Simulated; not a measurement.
# Bands by layer and vacuum level of the (311) face of bcc Rb (18-atom slab), part 2 of 3

Aim: the bands that angle-resolved photoemission would see on the (311) face of bcc Rb (18-atom slab), and the vacuum level.

DFT, PBE, plane-wave PAW, default files, scalar-relativistic.

So far. Step 2 (The crystal that the slab is cut from): At the Fermi level the DOS is 0.90 states/eV a cell, and on the broadened curves Rb 5s holds 91 % of the total there.

## (4) Bands by layer

The main run: bands along the zone's path, each state's share in the top and middle regions, the DOS and the planar potential.

The input, input.yaml:

```yaml
crystal:
  lattice:
    - [7.9266670171, 0.0, 0.0]
    - [-11.8900005257, 13.1448901669, 0.0]
    - [0.0, 0.0, 28.364754234]
  atoms:
    - { symbol: Rb, position: [0.2809377337, 0.8539584891, 0.753865676] }
    - { symbol: Rb, position: [0.7121605925, 0.4747737282, 0.7279580206] }
    - { symbol: Rb, position: [0.1329104798, 0.0886069864, 0.6996569808] }
    - { symbol: Rb, position: [0.5689647792, 0.712643186, 0.6710160506] }
    - { symbol: Rb, position: [0.0076176081, 0.3384117387, 0.6428068233] }
    - { symbol: Rb, position: [0.4782964284, 0.9855309522, 0.6007753872] }
    - { symbol: Rb, position: [0.9318181817, 0.6212121211, 0.574474957] }
    - { symbol: Rb, position: [0.3863636365, 0.2575757576, 0.544684974] }
    - { symbol: Rb, position: [0.8409090912, 0.8939393941, 0.514894991] }
    - { symbol: Rb, position: [0.2954545452, 0.5303030301, 0.485105009] }
    - { symbol: Rb, position: [0.75, 0.1666666666, 0.455315026] }
    - { symbol: Rb, position: [0.2045454547, 0.8030303031, 0.425525043] }
    - { symbol: Rb, position: [0.658067208, 0.4387114719, 0.3992246128] }
    - { symbol: Rb, position: [0.1287460283, 0.0858306854, 0.3571931767] }
    - { symbol: Rb, position: [0.5673988572, 0.7115992381, 0.3289839494] }
    - { symbol: Rb, position: [0.0034531567, 0.3356354377, 0.3003430192] }
    - { symbol: Rb, position: [0.424203044, 0.9494686959, 0.2720419794] }
    - { symbol: Rb, position: [0.8554259027, 0.570283935, 0.246134324] }
kpoints:
  mp_grid: { grid: [6, 6, 1] }
scf:
  occupations: { method: fermi_dirac, width: 0.05 }
  n_extra_bands: 89
hamiltonian:
  xc: pbe
  pseudopotentials: { kind: paw }
output:
  forces: true
  write_potential: true
  volumetric_format: []
  dos:
    projected:
      site_lists:
        layer_1: [0]
        layer_2: [1]
        layer_3: [2]
        middle: [7, 8, 9, 10]
        other_layers: [3, 4, 5, 6, 11, 12, 13, 14, 15, 16, 17]
    de: 0.05
    e_range: [-30, 12]
    method: { smearing: { sigma: 0.15, scheme: gaussian } }
  eigenstates:
    kpoints:
      - [0.5, 0.0, 0.0]
      - [0.45, 0.0, 0.0]
      - [0.4, 0.0, 0.0]
      - [0.35, 0.0, 0.0]
      - [0.3, 0.0, 0.0]
      - [0.25, 0.0, 0.0]
      # [... 26 more points ...]
      - [0.375, -0.375, 0.0]
      - [0.4375, -0.4375, 0.0]
    e_range: [-8.0, 4.0]
    unfold:
      supercell_matrix: [[1, 0, 0], [0, 1, 0], [0, 0, 1]]
      layers:
        axis: 3
        edges: [0.105114, 0.343088, 0.403045, 0.596955, 0.65691, 0.894884]
```

Started as:

```bash
$ dft run input.yaml --threads 4 --pin off --max-ram 14336MiB --backend cpu --events-out ev --progress --plain --runs-dir out
```

The job ended after 11 min (4 threads of Arm Neoverse V2, shared host; peak memory 11 GiB).

Numbers from this step:

```yaml
share_of_occupied_states_in_no_projected_shell: 0.0035 of the occupied states in the window
dos_at_the_fermi_level: 17.85 states/eV/cell
```

A(k,E), total over k along the path and E. Zero: Fermi level.

Ten even steps from '0' (0.1 eV⁻¹) to '9' (23.9 eV⁻¹), each cell a mean:
```
778889999999778888899999999877
999888888888999998888888889999
999988888878999888888888888899
777788888887777788888888888777
666677888888666766778888887766
555555566666555555666666554555
444544333334433344444333343344
333233222222344433222222233433
322211222211333222111222222233
111111111111111111111111111111
000000111111000000011111100000
000000000000000000000000000000
000000000000000000000000000000
000000000000000000000000000000
000000000000000000000000000000
000000000000000000000000000000
000000000000000000000000000000
000000000000000000000000000000
000000000000000000000000000000
000000000000000000000000000000
000000000000000000000000000000
000000000000000000000000000000
```
Columns: k along the path (Å⁻¹) from 0 to 1.90 (not evenly spaced); rows upwards: E (eV) from -7.7 to 3.7.

A(k,E), top over k along the path and E. Zero: Fermi level.

Ten even steps from '_' (0.02 eV⁻¹) to '@' (6.06 eV⁻¹), each cell a mean:
```
######%%%%@@@@@@@@@@@@@@####%%%%%%%%%%@@@@@@@@@@@@@@@@%%####
@@%%%%%%%%%%%%%%%%%%%%%%@@@@@@%%%%%%%%%%%%%%%%%%%%%%%%%%@@@@
@@@@@@%%%%%%%%%%%%%%%%%%@@%%%%%%%%%%%%%%%%%%%%%%%%%%%%%%%%@@
########%%%%%%%%%%%%%%%%######%%%%%%%%%%%%%%%%%%%%%%%%%%####
********######%%%%%%%%%%******############%%%%%%########****
++++++++++++++++++++++++++++++++++++++++++++++++++====++++++
========--------::------==------====----------::----==----==
------::::::::::::::::::----------::::::::::::::::::--------
::::::::::....::::......::::::::::::........::::::::::::::::
............................................................
____________________________________________________________
____________________________________________________________
____________________________________________________________
____________________________________________________________
____________________________________________________________
____________________________________________________________
____________________________________________________________
____________________________________________________________
____________________________________________________________
____________________________________________________________
____________________________________________________________
____________________________________________________________
```
Columns: k along the path (Å⁻¹) from 0 to 1.90 (not evenly spaced); rows upwards: E (eV) from -7.7 to 3.7.

A(k,E), middle over k along the path and E. Zero: Fermi level.

Ten even steps from '0' (0.02 eV⁻¹) to '9' (7.09 eV⁻¹), each cell a mean:
```
456677777877455566777777777554
777777766677777777777766677777
999877777767998888777777777899
667777777766677777777777777766
655667888888666666678888997666
455556667776455555566677655554
455654433344443345554433443444
343333322222444443333222234443
332221222212334322111222222333
222221111111211112211111111112
000011111111000011111111111000
000000000000000000000000000000
000000000000000000000000000000
000000000000000000000000000000
000000000000000000000000000000
000000000000000000000000000000
000000000000000000000000000000
000000000000000000000000000000
000000000000000000000000000000
000000000000000000000000000000
000000000000000000000000000000
000000000000000000000000000000
```
Columns: k along the path (Å⁻¹) from 0 to 1.90 (not evenly spaced); rows upwards: E (eV) from -7.7 to 3.7.

Peaks of A(k,E) at the labelled points: for each region the eleven nearest the zero at most, each over 6 % of that point's highest, and the highest may be left out; weight and spread sum the levels within three half widths or 0.3 eV, so near peaks share levels. Peaks of the spectral function, the first 40 of 97 rows:

```
point  weight on  E (eV)  A (1/eV)  weight near the peak  rms spread of levels (eV)
(½,0)      total   -0.62     8.674                    10                      0.316
(½,0)      total   -0.26     9.783                    13                      0.374
(½,0)      total    0.24     11.99                    12                      0.333
(½,0)      total    1.52     17.07                    21                      0.355
(½,0)      total    2.56     26.12                    31                      0.313
(½,0)        top   -0.66     1.767                 2.134                      0.289
(½,0)        top   -0.26     2.505                 2.971                      0.364
(½,0)        top    0.24     2.718                 2.998                      0.354
(½,0)        top    1.06     3.848                 4.507                      0.313
(½,0)        top    1.56     4.561                 5.713                      0.356
(½,0)        top       2     4.763                 6.719                      0.379
(½,0)        top    2.52     6.036                 7.438                      0.336
(½,0)     middle   -1.06     2.388                 2.465                      0.229
(½,0)     middle    -0.6     3.058                 3.439                      0.329
(½,0)     middle   -0.24     2.825                  4.42                      0.375
(½,0)     middle    0.24     4.323                 3.669                      0.282
(½,0)     middle    1.28     4.779                 5.114                      0.299
(½,0)     middle     2.5     7.644                 8.576                      0.284
    Γ      total   -1.82     2.604                     2                      0.193
    Γ      total   -1.46     3.049                     3                       0.38
    Γ      total   -0.84     6.462                     5                      0.185
    Γ      total    -0.5     6.245                     8                      0.365
    Γ      total    0.04     6.617                     7                      0.404
    Γ      total     1.4     20.82                    24                      0.297
    Γ      total    2.12     20.82                    25                       0.33
    Γ      total    2.48     20.85                    24                      0.316
    Γ      total    3.46     24.52                    28                      0.292
    Γ        top   -1.46     0.749                 0.703                      0.344
    Γ        top   -0.86     1.261                 1.072                      0.201
    Γ        top   -0.48      1.55                 1.954                      0.366
    Γ        top    0.02      1.79                 1.935                      0.391
    Γ        top    2.08     5.582                  6.66                      0.336
    Γ        top    2.68     5.133                 6.468                      0.356
    Γ        top    3.46      6.46                 7.581                      0.292
    Γ     middle   -1.84     1.129                 0.678                      0.152
    Γ     middle   -0.84     2.642                 1.728                      0.142
    Γ     middle    0.04     2.057                   1.8                      0.381
    Γ     middle    1.38     6.655                 7.269                      0.297
    Γ     middle    2.46     5.944                 5.978                      0.281
    Γ     middle    3.44     6.109                  6.38                      0.275
```

The DOS has structure finer than the step of the table below, so its rows give means over 1 eV, whole bins alone (the curve runs from -30.0 to 3.92 eV). Peaks (eV: height): total -29.0: 89.3, -13.1: 258; Rb 4p -13.1: 257; Rb 5s 0.1: 16.6; Rb 4s -29.0: 89.0.

* holds the states left over by the projection beside any projected weight of its own. Table of DOS by E, zero at the Fermi level; means over each step; values in states/eV/cell:

```csv
E (eV),total,Rb 4p,Rb 5s,Rb 5p*,Rb 4s
-29,35.9,4.6e-4,0.122,0,35.8
-28,0.0108,0,4.6e-5,0,0.0107
-27,0,0,0,0,0
-26,0,0,0,0,0
-25,0,0,0,0,0
-24,0,0,0,0,0
-23,0,0,0,0,0
-22,0,0,0,0,0
-21,0,0,0,0,0
-20,0,0,0,0,0
-19,0,0,0,0,0
-18,0,0,0,0,0
-17,0,0,0,0,0
-16,0,0,0,0,0
-15,0,0,0,0,0
-14,1.35,1.34,0.00250,0,0
-13,107,106,0.258,0,0
-12,0.00271,0.00271,0,0,0
-11,0,0,0,0,0
-10,0,0,0,0,0
-9,0,0,0,0,0
-8,0,0,0,0,0
-7,0,0,0,0,0
-6,0,0,0,0,0
-5,0,0,0,0,0
-4,0,0,0,0,0
-3,0,0,0,0,0
-2,1.42,0,1.40,0.0136,0
-1,9.21,0,8.98,0.233,0
0,16.9,0,14.8,2.10,0
1,31.0,0,6.31,24.7,0
2,41.8,0,1.49,40.3,0
3,46.9,0,0.986,45.9,0
```

This run's widths, added to any smearing of the DOS itself: Gaussian 0.45 eV, Lorentzian 0.1 eV plus 0.08 an eV of depth. Table of intensity by binding energy, zero at the Fermi level; values in % of the maximum within 13 eV:

```
binding energy (eV)  21.2 eV  60 eV  100 eV  1486.7 eV  5950 eV
                  0     66.5   3.55    6.38       1.37     2.90
                  2     9.29  0.878    1.43      0.559    0.904
                  4    0.365  0.599   0.754      0.540    0.633
                  6    0.130  0.913    1.08      0.850    0.951
                  8   0.0671   1.67    1.86       1.59     1.70
                 10   0.0408   4.22    4.44       4.13     4.27
                 12        -   27.2    27.6       28.2     28.4
                 14        -   43.7    42.7       38.2     37.8
                 16        -   5.33    5.74       4.81     5.08
                 18        -   2.21    2.91       1.93     2.36
                 20        -   1.57    2.64       1.28     1.93
                 22        -   1.65    3.41       1.25     2.31
                 24        -   2.49    5.86       1.76     3.81
                 26        -   5.63    14.1       3.88     9.10
                 28        -   22.7    58.4       15.6     37.7
```

Maxima picked by a test of local sharpness, so broad peaks and shoulders can be missing; peaks within 0.45 eV of a curve's cut are left out. Valence peaks, by row:

| photon energy (eV) | binding energy (eV) | height (% of the maximum within 13 eV) | main shell | its share (%) |
| --- | --- | --- | --- | --- |
| 21.2 | 0.3 | 100 | Rb 5s | 82.03 |
| 60 | 29.05 | 37.9 | Rb 4s | 99.54 |
| 60 | 13.15 | 106.8 | Rb 4p | 99.74 |
| 60 | 0.35 | 5.442 | Rb 5s | 93.24 |
| 100 | 29.05 | 96.91 | Rb 4s | 99.81 |
| 100 | 13.15 | 105.9 | Rb 4p | 99.36 |
| 100 | 0.35 | 9.858 | Rb 5s | 94.59 |
| 1487 | 29 | 24.99 | Rb 4s | 99.36 |
| 1487 | 13.1 | 103.4 | Rb 4p | 99.84 |
| 5950 | 29 | 60.36 | Rb 4s | 99.73 |
| 5950 | 13.1 | 103 | Rb 4p | 99.61 |
| 5950 | 0.35 | 4.407 | Rb 5s | 91.1 |

From the Fermi level. Table of planar mean, electrostatic potential by z:

z (Å), planar mean, electrostatic potential (eV) and a bar from the least value:
```
        0       2.15 ##############################
        1       2.15 ##############################
        2       2.15 ##############################
        3       2.14 ##############################
        4       2.12 ##############################
        5       2.00 #############################
        6       1.45 #########################
        7      -1.29 ####
        8      -1.82 
        9      -1.68 #
       10      -1.38 ###
       11      -0.75 ########
       12      -1.68 #
       13      -1.58 ##
       14      -1.53 ##
       15      -1.53 ##
       16      -1.57 ##
       17      -1.42 ###
       18      -0.90 #######
       19      -1.63 #
       20      -1.80 
       21      -1.79 
       22       0.74 ###################
       23       1.89 ############################
       24       2.09 ##############################
       25       2.14 ##############################
       26       2.15 ##############################
       27       2.15 ##############################
       28       2.15 ##############################
```

Recipe: projected DOS times atomic cross section and asymmetry factor (linear light, 0° from the polarisation), occupied states only, Fermi edge at 20 K, a Lorentzian width of 0.1 eV growing by 0.08 eV per eV of binding energy, and a resolution of 0.45 eV. Each atom is damped by exp[−depth/(λ cos θ)], θ = 30° from the normal, λ from the universal curve. Curves are cut 10 eV under the photon energy, above any shell that the free atom's threshold puts out of reach, or at the lower edge of the window: 11.2 eV at 21.2 eV, 30 eV at 60 eV, 30 eV at 100 eV, 30 eV at 1486.7 eV and 30 eV at 5950 eV. A star in tables and legends marks shells that hold the states left over by the projection (0.4 % of the filled ones), a stand-in for orbitals that the files don't project on. Matrix elements of the solid and inelastic losses aren't modelled, nor non-dipole terms, which matter above 3 keV.

How the area divides among the shells (%):

```
 shell  21.2 eV  60 eV  100 eV  1486.7 eV  5950 eV
 Rb 4s      0.0   31.2    53.5       24.3     43.6
 Rb 5s     86.6    2.2     2.8        0.9      1.6
 Rb 4p      0.0   66.5    43.7       74.8     54.8
Rb 5p*     13.4    0.0     0.0        0.0      0.0
```

Cross sections used, in Mb an electron:

```
 shell  21.2 eV   60 eV  100 eV  1486.7 eV  5950 eV
 Rb 4s        -    0.10   0.089     0.0017   1.1e-4
 Rb 5s    0.019   0.010  0.0065     9.0e-5   5.7e-6
 Rb 4p        -   0.098   0.047     0.0014   4.3e-5
Rb 5p*    0.049  0.0026  0.0016     3.9e-5   1.2e-6
```

Regions along c: top from 18.6 to 25.4 Å, middle from 11.4 to 16.9 Å.

The largest force component on a free atom is 0.011 eV/Å, so the atoms are at rest for these settings too. At the Fermi level the DOS is 17.85 states/eV a cell, and on the broadened curves Rb 5s holds 90 % of the total there.

## (5) With spin–orbit coupling

This step: DFT, PBE, plane-wave PAW, default files, with spin-orbit coupling.

Spin–orbit coupling splits and shifts levels of heavy atoms, so the bands are solved again with spinors.

Changes to input.yaml since step 4:

```diff
@@ -26,8 +26,13 @@
   mp_grid: { grid: [6, 6, 1] }
+  band_path:
+    path:
+      - [[0.5, 0.0, 0.0], [0.0, 0.0, 0.0], [0.0, 0.5, 0.0]]
+      - [[0.5, 0.5, 0.0], [0.0, 0.0, 0.0], [0.5, -0.5, 0.0]]
+    npoints: 15
 scf:
   occupations: { method: fermi_dirac, width: 0.05 }
-  n_extra_bands: 89
+  n_extra_bands: 178
 hamiltonian:
   xc: pbe
-  pseudopotentials: { kind: paw }
+  pseudopotentials: { kind: paw_fr }
 output:
@@ -36,29 +41,5 @@
   volumetric_format: []
-  dos:
-    projected:
-      site_lists:
-        layer_1: [0]
-        layer_2: [1]
-        layer_3: [2]
-        middle: [7, 8, 9, 10]
-        other_layers: [3, 4, 5, 6, 11, 12, 13, 14, 15, 16, 17]
-    de: 0.05
-    e_range: [-30, 12]
-    method: { smearing: { sigma: 0.15, scheme: gaussian } }
-  eigenstates:
-    kpoints:
-      - [0.5, 0.0, 0.0]
-      - [0.45, 0.0, 0.0]
-      - [0.4, 0.0, 0.0]
-      - [0.35, 0.0, 0.0]
-      - [0.3, 0.0, 0.0]
-      - [0.25, 0.0, 0.0]
-      # [... 26 more points ...]
-      - [0.375, -0.375, 0.0]
-      - [0.4375, -0.4375, 0.0]
-    e_range: [-8.0, 4.0]
-    unfold:
-      supercell_matrix: [[1, 0, 0], [0, 1, 0], [0, 0, 1]]
-      layers:
-        axis: 3
-        edges: [0.105114, 0.343088, 0.403045, 0.596955, 0.65691, 0.894884]
+  fatbands: true
+magnetization:
+  noncollinear: true
+  spin_orbit: true
```

Run time: 44 min. Hardware: 4 threads; peak memory 13 GiB.

The run was cut off at its time limit.

(Continued in part 3 of 3.)

[Logs are printed without paths, hosts, clocks, repeated set-up lines and the standing remarks that a program may print on its own settings, such as how far it seeks lower states.]

[Hosts, paths, dates, database ids (printed as entryN), source tags and the programs' standing remarks are cut or masked in the printed files.]

[Maps of the electrostatic potential energy from the program leave out the sawtooth potential of an applied field or a dipole correction, so their vacuum need not be flat; work functions include it.]
